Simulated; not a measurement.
# Optical spectrum of MgH2S2 (model structure), level by level

Aim: to see which settings the spectrum of MgH2S2 (model structure) depends on, and what each costs. The structure is a model built here, which may or may not match a known phase. It was built so: All Mn replaced by Mg and O replaced by S in the P-3m1 structure of MnH2O2.

Program: an electronic-structure code. Level of theory: DFT, PBE, plane-wave PAW, default files, scalar-relativistic, independent-particle optical response without local fields. Results are calculated unless marked as measured.

### Step 1. Set-up

It takes space group P-3m1 (No. 164, trigonal). The conventional cell has a = 3.953 Å, b = 3.953 Å, c = 5.449 Å, α = 90.00°, β = 90.00°, γ = 120.00°. Nearest to S lie 1 H at 1.20 Å and 3 Mg at 2.59 Å. Nearest to Mg lie 6 S at 2.59 Å. H has 1 S at 1.20 Å nearest. All Mn replaced by Mg and O replaced by S in the P-3m1 structure of MnH2O2. Farther neighbours and most contacts between anions are not listed.

### Step 2. Relaxation

Spectra hang on bond lengths, so the cell is first brought to its minimum.

This step: DFT, PBE, plane-wave PAW, default files, scalar-relativistic, relaxation.

input.yaml

```yaml
crystal:
  lattice:
    - [3.9527027, 0.0, 0.0]
    - [-1.97635135, 3.42314095, 0.0]
    - [0.0, 0.0, 5.44864865]
  atoms:
    - { symbol: S, position: [0.66666667, 0.33333333, 0.774] }
    - { symbol: S, position: [0.33333333, 0.66666667, 0.226] }
    - { symbol: Mg, position: [0.0, 0.0, 0.0] }
    - { symbol: H, position: [0.66666667, 0.33333333, 0.554] }
    - { symbol: H, position: [0.33333333, 0.66666667, 0.446] }
kpoints:
  mp_grid: { grid: [7, 7, 4] }
scf:
  occupations: { method: fermi_dirac, width: 0.05 }
hamiltonian:
  xc: pbe
  pseudopotentials: { kind: paw }
output:
  forces: true
  stress: true
relax:
  f_tol: 0.02
  max_steps: 50
  cell: {}
```

Run with:

```
$ dft run input.yaml --threads 2 --pin off --max-ram 5120MiB --backend cpu --events-out ev --progress --plain --runs-dir out
```

Numbers of over 12 decimals in the logs are rounded to 6 here.

Output:

```text
Engine: dft, aarch64-unknown-linux-gnu
Pseudopotentials: kind: paw
Pseudopotential: S, paw, valence charge 6, recommended cutoff 420 eV (normal), S.paw
Pseudopotential: Mg, paw, valence charge 10, recommended cutoff 420 eV (normal), Mg.paw
Pseudopotential: H, paw, valence charge 1, recommended cutoff 420 eV (normal), H.paw
Functional definition: PBE
  parameter kappa = 0.804
[...]
cell:  # Å, volume = 86.5757 Å³
    - [4.003174, 0, 6.919153023592637e-17]
    - [-2.001587, 3.466850, -3.4595765117963205e-17]
    - [9.537786333157269e-17, 0, 6.238164]
  atoms:
    - { symbol: S, position: [0.666667, 0.333333, 0.801851] }
    - { symbol: S, position: [0.333333, 0.666667, 0.198149] }
    - { symbol: Mg, position: [0, 0, -2.5470146267945648e-19] }
    - { symbol: H, position: [0.666667, 0.333333, 0.585025] }
    - { symbol: H, position: [0.333333, 0.666667, 0.414975] }
[key lines of the parts left out:]
SCF converged after 5 iterations
Free energy (F): -3762.822922 eV
Fermi energy:    3.886091 eV
P = ⅓ Tr σ = -0.0011 GPa (-0.011 kbar)
```

Run time: 9.8 s. Hardware: 2 threads of Arm Neoverse V2, shared host; peak memory 0.35 GiB; 19 s of CPU time.

Step by step:

| step | energy less that of the first step (eV) | largest force component (eV/Å) | pressure (GPa) | volume (Å³) |
| --- | --- | --- | --- | --- |
| 1 | 0.0000 | 5.6535 | 12.14 | 73.72 |
| 2 | -0.6648 | 2.2106 | 4.75 | 79.58 |
| 3 | -0.7915 | 0.7701 | 0.04 | 80.17 |
| 4 | -0.8402 | 0.0763 | -0.09 | 83.97 |
| 5 | -0.8425 | 0.0128 | -0.05 | 84.24 |
| 6 | -0.8439 | 0.0306 | 0.07 | 85.04 |
| 7 | -0.8439 | 0.0075 | 0.04 | 85.30 |
| 8 | -0.8439 | 0.0017 | 0.01 | 85.44 |
| 9* | -0.8506 | 0.0081 | 0.06 | 85.44 |
| 10 | -0.8508 | 0.0016 | 0.02 | 86.27 |
| 11 | -0.8508 | 0.0023 | 0.00 | 86.58 |
| 12* | -0.8511 | 0.0023 | 0.00 | 86.58 |

Relaxation steps marked * repeat the geometry before them on a plane-wave basis chosen anew for their cell, so energy and pressure can jump there.

Forces are held to the 12 operations that the run works with; a distortion that breaks them can't arise in this run.

| cell as run | before | after | change |
| --- | --- | --- | --- |
| a (Å) | 3.953 | 4.003 | +1.3 % |
| b (Å) | 3.953 | 4.003 | +1.3 % |
| c (Å) | 5.449 | 6.238 | +14.5 % |
| volume (Å³/atom) | 14.74 | 17.32 | +17.4 % |

The atoms that moved most (Å, as changes of fractional coordinates times the final cell):

| atom | dx | dy | dz | length |
| --- | --- | --- | --- | --- |
| H4 | 0.000 | 0.000 | 0.194 | 0.194 |
| H5 | 0.000 | 0.000 | -0.194 | 0.194 |
| S1 | 0.000 | 0.000 | 0.174 | 0.174 |
| S2 | 0.000 | 0.000 | -0.174 | 0.174 |

The relaxed structure:

```cif
data_structure
_symmetry_space_group_name_H-M 'P 1'
_symmetry_Int_Tables_number 1
_cell_length_a 4.0032
_cell_length_b 4.0032
_cell_length_c 6.2382
_cell_angle_alpha 90.000
_cell_angle_beta 90.000
_cell_angle_gamma 120.000
_cell_volume 86.58
loop_
_atom_site_label
_atom_site_type_symbol
_atom_site_fract_x
_atom_site_fract_y
_atom_site_fract_z
_atom_site_occupancy
S1 S 0.66667 0.33333 0.80185 1
S2 S 0.33333 0.66667 0.19815 1
Mg3 Mg 0.00000 0.00000 0.00000 1
H4 H 0.66667 0.33333 0.58503 1
H5 H 0.33333 0.66667 0.41497 1
```

The relaxation ends with a largest force component of 0.0023 eV/Å and a pressure of 0.00 GPa.

### Step 3. Spectrum

The spectrum is a sum over vertical transitions between filled and empty bands at the fixed density, so many empty bands are needed.

This step: DFT, PBE, plane-wave PAW, default files, scalar-relativistic, independent-particle optical response without local fields.

input.yaml

```yaml
crystal:
  lattice:
    - [4.0031735423, 0.0, 0.0]
    - [-2.0015867712, 3.4668499834, 0.0]
    - [0.0, 0.0, 6.238163953]
  atoms:
    - { symbol: S, position: [0.6666666667, 0.3333333333, 0.8018513858] }
    - { symbol: S, position: [0.3333333333, 0.6666666667, 0.1981486142] }
    - { symbol: Mg, position: [0.0, 0.0, 0.0] }
    - { symbol: H, position: [0.6666666667, 0.3333333333, 0.5850253997] }
    - { symbol: H, position: [0.3333333333, 0.6666666667, 0.4149746003] }
kpoints:
  mp_grid: { grid: [7, 7, 4] }
scf:
  occupations: { method: fixed }
hamiltonian:
  xc: pbe
  pseudopotentials: { kind: paw }
output:
  optics:
    e_range: [0, 20]
    de: 0.05
    sigma: 0.15
    nscf_kmesh: { grid: [9, 9, 4] }
    bands: auto
```

Output:

```text
[...]
Crystal: 5 atoms, lattice volume = 86.576 Å³
Basis set: ecut = 420 eV, 1701 PW (Γ)
Bands: 17, of which v1, the nominal top of the filled ones, is band 12 counted from 1 (11 counted from 0)
[...]
k-points: 28 of 196
[...]
SCF 1 converged in 9 iterations: F = -3762.823007 eV  dr2 = 5.15e-12
[...]
SCF converged after 9 iterations
Free energy (F): -3762.823007 eV
[...]
Fermi energy:    2.060230 eV
[...]
(head of the table of spectra)
# eps_inf(xx yy zz) = 3.974632 3.974632 4.059130
# eps_inf_bands = all
# eps_inf_summed_bands(xx yy zz) = 3.963292 3.963292 4.049133
# eps_inf_completed(xx yy zz) = 3.974632 3.974632 4.059130
# k_sum = mesh_cells
# eps2_relative_error = 0.0014
# eps_inf_relative_error = 0.0037
# f_sum_n_eff(xx yy zz) = 15.540297 15.540297 15.866326 of n_electrons = 24.000000
# f_sum_n_eff_momentum_only(xx yy zz) = 18.144078 18.144078 18.494455
# n_bands = 63
# n_bands_set_by = photon_energy
# valid_up_to_ev = 34.931656
# evaluated_top_ev = 113.100000
# all_electron_strengths = true
# band_completion = completed
# lanczos_steps = 6
# wanted_up_to_ev = 26.429805
# change_inside_cells = 0.0002 (estimated)
```

The job ended after 38 s (2 threads; peak memory 0.83 GiB).

Numbers from this step:

| Item | Value |
| --- | --- |
| electronic dielectric constant ε∞, mean over x, y and z (by symmetry where fewer were run) | 4.003 |
| absorption onset, first axis (α over 10⁴ cm⁻¹, or the direct gap if that lies higher) | 3.527 eV |
| main peak of Im epsilon, first axis | 5.889 eV |
| photocurrent from vertical transitions in a film 500 nm thick on a perfect mirror (two passes), AM1.5G, no front reflection, all carriers collected | 0.3748 mA/cm² |
| least direct gap on the mesh | 3.527 eV |
| bands summed | 63 |
| spectra valid up to | 34.93 eV |
| program's estimate of the k-sum error in Im epsilon | 0.14 % |
| electrons in the f-sum | 15.54 |

The Im ε by photon energy; read off at these points:

| photon energy (eV) | E ∥ x or y | E ∥ z |
| --- | --- | --- |
| 3.00 | 0 | 0 |
| 3.50 | 0.143 | 1.1e-4 |
| 4.00 | 0.781 | 0.0106 |
| 4.50 | 1.46 | 0.0676 |
| 5.00 | 3.24 | 0.307 |
| 5.20 | 4.10 | 0.593 |
| 5.50 | 3.23 | 1.59 |
| 5.90 | 8.90 | 5.52 |
| 6.00 | 8.06 | 6.56 |
| 6.50 | 5.72 | 9.18 |
| 6.65 | 5.16 | 10.5 |
| 7.00 | 5.35 | 7.79 |
| 7.50 | 4.25 | 4.77 |
| 7.80 | 5.03 | 4.67 |
| 8.00 | 4.56 | 5.37 |
| 8.50 | 4.14 | 7.38 |
| 9.00 | 4.23 | 7.91 |
| 9.25 | 3.43 | 8.05 |
| 9.50 | 3.36 | 7.50 |
| 10.00 | 2.83 | 5.56 |
| 10.50 | 2.45 | 4.88 |
| 11.00 | 1.93 | 1.53 |
| 11.50 | 1.97 | 1.33 |
| 12.00 | 1.96 | 1.39 |
| 12.50 | 1.95 | 0.681 |
| 13.00 | 1.61 | 0.651 |
| 13.50 | 1.36 | 0.673 |
| 14.00 | 0.960 | 0.541 |
| 14.50 | 0.724 | 0.379 |
| 15.00 | 0.802 | 0.378 |
| 15.50 | 0.674 | 0.329 |
| 16.00 | 0.570 | 0.333 |
| 16.50 | 0.498 | 0.224 |
| 17.00 | 0.403 | 0.232 |
| 17.50 | 0.376 | 0.228 |
| 18.00 | 0.255 | 0.111 |
| 18.50 | 0.275 | 0.0952 |
| 19.00 | 0.278 | 0.0972 |
| 19.50 | 0.247 | 0.0817 |
| 20.00 | 0.227 | 0.0892 |

The Im ε (E ∥ x or y) has its highest peak at 5.9 eV. 

### Step 4. Norm-conserving files

Norm-conserving potentials need a higher cutoff and treat the core region otherwise than PAW, so they check the potentials.

This step: DFT, PBE, plane waves, norm-conserving files, scalar-relativistic, independent-particle optical response without local fields.

Edit input.yaml of step 3 so:

```diff
@@ -17,3 +17,3 @@
   xc: pbe
-  pseudopotentials: { kind: paw }
+  pseudopotentials: { kind: nc }
 output:
```

Output:

```text
[...]
Crystal: 5 atoms, lattice volume = 86.576 Å³
Basis set: ecut = 1142.878222 eV, 7571 PW (Γ)
Bands: 17, of which v1, the nominal top of the filled ones, is band 12 counted from 1 (11 counted from 0)
[...]
k-points: 28 of 196
[...]
SCF 1 converged in 8 iterations: F = -2249.985371 eV  dr2 = 3.72e-8
[...]
SCF converged after 8 iterations
Free energy (F): -2249.985371 eV
[...]
Fermi energy:    2.057119 eV
[...]
(head of the table of spectra)
# eps_inf(xx yy zz) = 3.982698 3.982698 4.065225
# eps_inf_bands = all
# eps_inf_summed_bands(xx yy zz) = 3.971854 3.971854 4.055579
# eps_inf_completed(xx yy zz) = 3.982698 3.982698 4.065225
# k_sum = mesh_cells
# eps2_relative_error = 0.0014
# eps_inf_relative_error = 0.0037
# f_sum_n_eff(xx yy zz) = 15.627120 15.627120 15.909518 of n_electrons = 24.000000
# f_sum_n_eff_momentum_only(xx yy zz) = 19.227300 19.227300 19.447517
# n_bands = 63
# n_bands_set_by = photon_energy
# valid_up_to_ev = 34.941469
# evaluated_top_ev = 113.200000
# band_completion = completed
# lanczos_steps = 9
# wanted_up_to_ev = 26.429805
# change_inside_cells = 0.0002 (estimated)
```

Elapsed: 75 s, on 2 threads; peak memory 1.3 GiB; 2.5 min of CPU time.

Read-outs, printed or worked out from the files:

| Property | Result |
| --- | --- |
| electronic dielectric constant ε∞, mean over x, y and z (by symmetry where fewer were run) | 4.010 |
| absorption onset, first axis (α over 10⁴ cm⁻¹, or the direct gap if that lies higher) | 3.521 eV |
| main peak of Im epsilon, first axis | 5.888 eV |
| photocurrent from vertical transitions in a film 500 nm thick on a perfect mirror (two passes), AM1.5G, no front reflection, all carriers collected | 0.3837 mA/cm² |
| least direct gap on the mesh | 3.521 eV |
| spectra valid up to | 34.94 eV |
| electrons in the f-sum | 15.63 |

The runs together, line E ∥ x or y. Im ε, E ∥ x or y against photon energy; read off at these points:

| photon energy (eV) | base run | norm-conserving files |
| --- | --- | --- |
| 3.00 | 0 | 0 |
| 3.50 | 0.143 | 0.153 |
| 4.00 | 0.781 | 0.783 |
| 4.50 | 1.46 | 1.47 |
| 5.00 | 3.24 | 3.24 |
| 5.20 | 4.10 | 4.09 |
| 5.50 | 3.23 | 3.22 |
| 5.90 | 8.90 | 8.92 |
| 6.00 | 8.06 | 8.06 |
| 6.50 | 5.72 | 5.73 |
| 7.00 | 5.35 | 5.37 |
| 7.50 | 4.25 | 4.25 |
| 7.80 | 5.03 | 5.03 |
| 8.00 | 4.56 | 4.55 |
| 8.50 | 4.14 | 4.14 |
| 9.00 | 4.23 | 4.24 |
| 9.50 | 3.36 | 3.38 |
| 10.00 | 2.83 | 2.84 |
| 10.50 | 2.45 | 2.47 |
| 11.00 | 1.93 | 1.94 |
| 11.50 | 1.97 | 1.98 |
| 12.00 | 1.96 | 1.97 |
| 12.50 | 1.95 | 1.97 |
| 13.00 | 1.61 | 1.62 |
| 13.50 | 1.36 | 1.38 |
| 14.00 | 0.960 | 0.975 |
| 14.50 | 0.724 | 0.735 |
| 15.00 | 0.802 | 0.812 |
| 15.50 | 0.674 | 0.685 |
| 16.00 | 0.570 | 0.582 |
| 16.50 | 0.498 | 0.507 |
| 17.00 | 0.403 | 0.411 |
| 17.50 | 0.376 | 0.385 |
| 18.00 | 0.255 | 0.262 |
| 18.50 | 0.275 | 0.278 |
| 19.00 | 0.278 | 0.287 |
| 19.50 | 0.247 | 0.255 |
| 20.00 | 0.227 | 0.234 |

ε∞ hardly moves (4.003 to 4.010), the least direct gap hardly moves (3.527 to 3.521 eV), the onset hardly moves (3.527 to 3.521 eV) and the main peak stays at 5.89 eV, at 2.0 times the base run's time.

### Step 5. Line shape, Fermi-Dirac derivative

Only the lines' width or shape changes, not the transitions.

This step: DFT, PBE, plane-wave PAW, default files, scalar-relativistic, independent-particle optical response without local fields.

Edit input.yaml of step 4 so:

```diff
@@ -17,3 +17,3 @@
   xc: pbe
-  pseudopotentials: { kind: nc }
+  pseudopotentials: { kind: paw }
 output:
@@ -22,3 +22,4 @@
     de: 0.05
-    sigma: 0.15
+    sigma: 0.05
+    scheme: fermi_dirac
     nscf_kmesh: { grid: [9, 9, 4] }
```

Output:

```text
[...]
Crystal: 5 atoms, lattice volume = 86.576 Å³
Basis set: ecut = 420 eV, 1701 PW (Γ)
Bands: 17, of which v1, the nominal top of the filled ones, is band 12 counted from 1 (11 counted from 0)
[...]
k-points: 28 of 196
[...]
SCF 1 converged in 9 iterations: F = -3762.823007 eV  dr2 = 5.15e-12
[...]
SCF converged after 9 iterations
Free energy (F): -3762.823007 eV
[...]
Fermi energy:    2.060230 eV
[...]
(head of the table of spectra)
# eps_inf(xx yy zz) = 3.974415 3.974415 4.058952
# eps_inf_bands = all
# eps_inf_summed_bands(xx yy zz) = 3.963076 3.963076 4.048954
# eps_inf_completed(xx yy zz) = 3.974415 3.974415 4.058952
# k_sum = mesh_cells
# eps2_relative_error = 0.0006
# eps_inf_relative_error = 0.0037
# f_sum_n_eff(xx yy zz) = 15.540214 15.540214 15.866382 of n_electrons = 24.000000
# f_sum_n_eff_momentum_only(xx yy zz) = 18.144082 18.144082 18.494481
# n_bands = 63
# n_bands_set_by = photon_energy
# valid_up_to_ev = 34.872615
# evaluated_top_ev = 113.200000
# all_electron_strengths = true
# band_completion = completed
# lanczos_steps = 6
# wanted_up_to_ev = 26.429805
# change_inside_cells = 0.0002 (estimated)
```

Elapsed: 1.8 min, on 2 threads; peak memory 0.82 GiB; 3.6 min of CPU time.

This step gave:

- electronic dielectric constant ε∞, mean over x, y and z (by symmetry where fewer were run): 4.003
- absorption onset, first axis (α over 10⁴ cm⁻¹, or the direct gap if that lies higher): 3.527 eV
- main peak of Im epsilon, first axis: 5.867 eV
- photocurrent from vertical transitions in a film 500 nm thick on a perfect mirror (two passes), AM1.5G, no front reflection, all carriers collected: 0.3738 mA/cm²
- least direct gap on the mesh: 3.527 eV
- spectra valid up to: 34.87 eV
- program's estimate of the k-sum error in Im epsilon: 0.06 %
- electrons in the f-sum: 15.54

The runs together, line E ∥ x or y. Table of Im ε, E ∥ x or y by photon energy; read off at these points:

| photon energy (eV) | base run | line shape, Fermi-Dirac derivative |
| --- | --- | --- |
| 3.0 | 0 | 0 |
| 4.0 | 0.781 | 0.782 |
| 5.0 | 3.24 | 3.17 |
| 5.2 | 4.10 | 4.21 |
| 5.8 | 8.09 | 8.62 |
| 6.0 | 8.06 | 7.99 |
| 7.0 | 5.35 | 5.43 |
| 7.8 | 5.03 | 5.10 |
| 8.0 | 4.56 | 4.53 |
| 9.0 | 4.23 | 4.29 |
| 10.0 | 2.83 | 2.81 |
| 11.0 | 1.93 | 1.93 |
| 12.0 | 1.96 | 1.96 |
| 13.0 | 1.61 | 1.61 |
| 14.0 | 0.960 | 0.958 |
| 15.0 | 0.802 | 0.819 |
| 16.0 | 0.570 | 0.569 |
| 17.0 | 0.403 | 0.401 |
| 18.0 | 0.255 | 0.253 |
| 19.0 | 0.278 | 0.275 |
| 20.0 | 0.227 | 0.227 |

ε∞ stays at 4.00, the least direct gap stays at 3.53 eV, the onset stays at 3.53 eV and the main peak goes from 5.89 to 5.87 eV, at 2.9 times the base run's time.

### Step 6. Functional revpbe

Against step 3, at the same geometry, the functional changes.

This step: DFT, revPBE, plane-wave PAW, default files, scalar-relativistic, independent-particle optical response without local fields.

Edit input.yaml of step 5 so:

```diff
@@ -16,3 +16,3 @@
 hamiltonian:
-  xc: pbe
+  xc: revpbe
   pseudopotentials: { kind: paw }
@@ -22,4 +22,3 @@
     de: 0.05
-    sigma: 0.05
-    scheme: fermi_dirac
+    sigma: 0.15
     nscf_kmesh: { grid: [9, 9, 4] }
```

Total energies of two functionals don't compare.

Output:

```text
[...]
Crystal: 5 atoms, lattice volume = 86.576 Å³
Basis set: ecut = 420 eV, 1701 PW (Γ)
Bands: 17, of which v1, the nominal top of the filled ones, is band 12 counted from 1 (11 counted from 0)
[...]
k-points: 28 of 196
[...]
SCF 1 converged in 10 iterations: F = -3770.014333 eV  dr2 = 6.59e-13
[...]
SCF converged after 10 iterations
Free energy (F): -3770.014333 eV
[...]
Fermi energy:    2.135709 eV
[...]
(head of the table of spectra)
# eps_inf(xx yy zz) = 3.856570 3.856570 3.964346
# eps_inf_bands = all
# eps_inf_summed_bands(xx yy zz) = 3.845196 3.845196 3.954302
# eps_inf_completed(xx yy zz) = 3.856570 3.856570 3.964346
# k_sum = mesh_cells
# eps2_relative_error = 0.0015
# eps_inf_relative_error = 0.0037
# f_sum_n_eff(xx yy zz) = 15.519888 15.519888 15.843704 of n_electrons = 24.000000
# f_sum_n_eff_momentum_only(xx yy zz) = 18.109518 18.109518 18.457837
# n_bands = 63
# n_bands_set_by = photon_energy
# valid_up_to_ev = 35.105225
# evaluated_top_ev = 113.300000
# all_electron_strengths = true
# band_completion = completed
# lanczos_steps = 6
# wanted_up_to_ev = 26.429805
# change_inside_cells = 0.0002 (estimated)
```

It took 40 s on 2 threads; peak memory 0.84 GiB; 79 s of CPU time.

Read-outs, printed or worked out from the files:

* electronic dielectric constant ε∞, mean over x, y and z (by symmetry where fewer were run): 3.892
* absorption onset, first axis (α over 10⁴ cm⁻¹, or the direct gap if that lies higher): 3.729 eV
* main peak of Im epsilon, first axis: 5.990 eV
* photocurrent from vertical transitions in a film 500 nm thick on a perfect mirror (two passes), AM1.5G, no front reflection, all carriers collected: 0.1374 mA/cm²
* least direct gap on the mesh: 3.729 eV
* spectra valid up to: 35.11 eV
* program's estimate of the k-sum error in Im epsilon: 0.15 %
* electrons in the f-sum: 15.52

The runs together, line E ∥ x or y. Im ε, E ∥ x or y against photon energy; read off at these points:

| photon energy (eV) | base run | functional revpbe |
| --- | --- | --- |
| 3.00 | 0 | 0 |
| 3.50 | 0.143 | 0.00363 |
| 4.00 | 0.781 | 0.599 |
| 4.50 | 1.46 | 1.03 |
| 5.00 | 3.24 | 2.58 |
| 5.20 | 4.10 | 3.55 |
| 5.50 | 3.23 | 3.39 |
| 5.90 | 8.90 | 7.99 |
| 6.00 | 8.06 | 8.90 |
| 6.50 | 5.72 | 6.07 |
| 7.00 | 5.35 | 4.91 |
| 7.50 | 4.25 | 4.31 |
| 7.80 | 5.03 | 4.86 |
| 8.00 | 4.56 | 4.80 |
| 8.50 | 4.14 | 4.25 |
| 9.00 | 4.23 | 4.56 |
| 9.50 | 3.36 | 3.27 |
| 10.00 | 2.83 | 2.88 |
| 10.50 | 2.45 | 2.62 |
| 11.00 | 1.93 | 2.01 |
| 11.50 | 1.97 | 2.00 |
| 12.00 | 1.96 | 1.87 |
| 12.50 | 1.95 | 2.11 |
| 13.00 | 1.61 | 1.63 |
| 13.50 | 1.36 | 1.43 |
| 14.00 | 0.960 | 1.04 |
| 14.50 | 0.724 | 0.767 |
| 15.00 | 0.802 | 0.803 |
| 15.50 | 0.674 | 0.679 |
| 16.00 | 0.570 | 0.616 |
| 16.50 | 0.498 | 0.504 |
| 17.00 | 0.403 | 0.407 |
| 17.50 | 0.376 | 0.396 |
| 18.00 | 0.255 | 0.267 |
| 18.50 | 0.275 | 0.264 |
| 19.00 | 0.278 | 0.300 |
| 19.50 | 0.247 | 0.253 |
| 20.00 | 0.227 | 0.228 |

ε∞ goes from 4.00 to 3.89, the least direct gap goes from 3.53 to 3.73 eV, the onset goes from 3.53 to 3.73 eV and the main peak goes from 5.89 to 5.99 eV, at about the same cost.

(Continued in part 2 of 2.)

[Logs are printed without paths, hosts, clocks, repeated set-up lines and the standing remarks that a program may print on its own settings, such as how far it seeks lower states.]

[Hosts, paths, dates, database ids (printed as entryN), source tags and the programs' standing remarks are cut or masked in the printed files.]
